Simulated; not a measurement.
All by the program, PBE, independent particles, without spin-orbit coupling, without spin polarisation; meshes and broadenings differ.

**Question.** Order these by Drude plasma energy along the first axis, lowest first.
A. AlNi (Pm-3m), 12.0 Å³ an atom
B. TaSi2 (P6_222), 14.4 Å³ an atom
C. Rb (Im-3m), 88.0 Å³ an atom
D. Al2Pt (Fm-3m), 17.2 Å³ an atom

**Answer.** B (3.39 eV), C (3.77 eV), A (7.14 eV), D (7.95 eV).

For reference: Rb, a metal, with a Drude term, main peak of the conductivity above 1 eV at 19.31 eV; AlNi, a metal, with a Drude term, main peak of the conductivity above 1 eV at 4.23 eV; TaSi2, a metal, with a Drude term, main peak of the conductivity above 1 eV at 5.30 eV; Al2Pt, a metal, with a Drude term, main peak of the conductivity above 1 eV at 8.47 eV.

Measured cost of this study's runs, whether or not they are used above (PBE, cutoff 420 eV), on shared hosts:

| run | formula | atoms | k-mesh | dense mesh | hardware | wall time |
| --- | --- | --- | --- | --- | --- | --- |
| SCF and bands | Rb | 1 | 6×6×6 | – | 4 threads of Intel Xeon Platinum 8488C (Sapphire Rapids) | 0.55 s |
| SCF and optical response | Rb | 1 | 8×8×8 | 10×10×10 | 4 threads of Intel Xeon Platinum 8488C (Sapphire Rapids) | 6.1 s |
| SCF and bands | AlNi | 2 | 8×8×8 | – | 4 threads of Intel Xeon 6975P-C (Granite Rapids) | 0.46 s |
| SCF and optical response | AlNi | 2 | 10×10×10 | 12×12×12 | 4 threads of Intel Xeon 6975P-C (Granite Rapids) | 4.4 s |
| SCF and bands | TaSi2 | 9 | 6×6×4 | – | 4 threads of AMD EPYC 7R43 (Zen 3) | 13 s |
| SCF and optical response | TaSi2 | 9 | 6×6×4 | 6×6×3 | 4 threads of AMD EPYC 7R43 (Zen 3) | 3.7 min |
| SCF and bands | Al2Pt | 3 | 7×7×7 | – | 2 threads of Intel Xeon Platinum 8259CL at 2.50GHz (Skylake/Cascade Lake) | 9.4 s |
| SCF and optical response | Al2Pt | 3 | 9×9×9 | 12×12×12 | 2 threads of Intel Xeon Platinum 8259CL at 2.50GHz (Skylake/Cascade Lake) | 31 s |
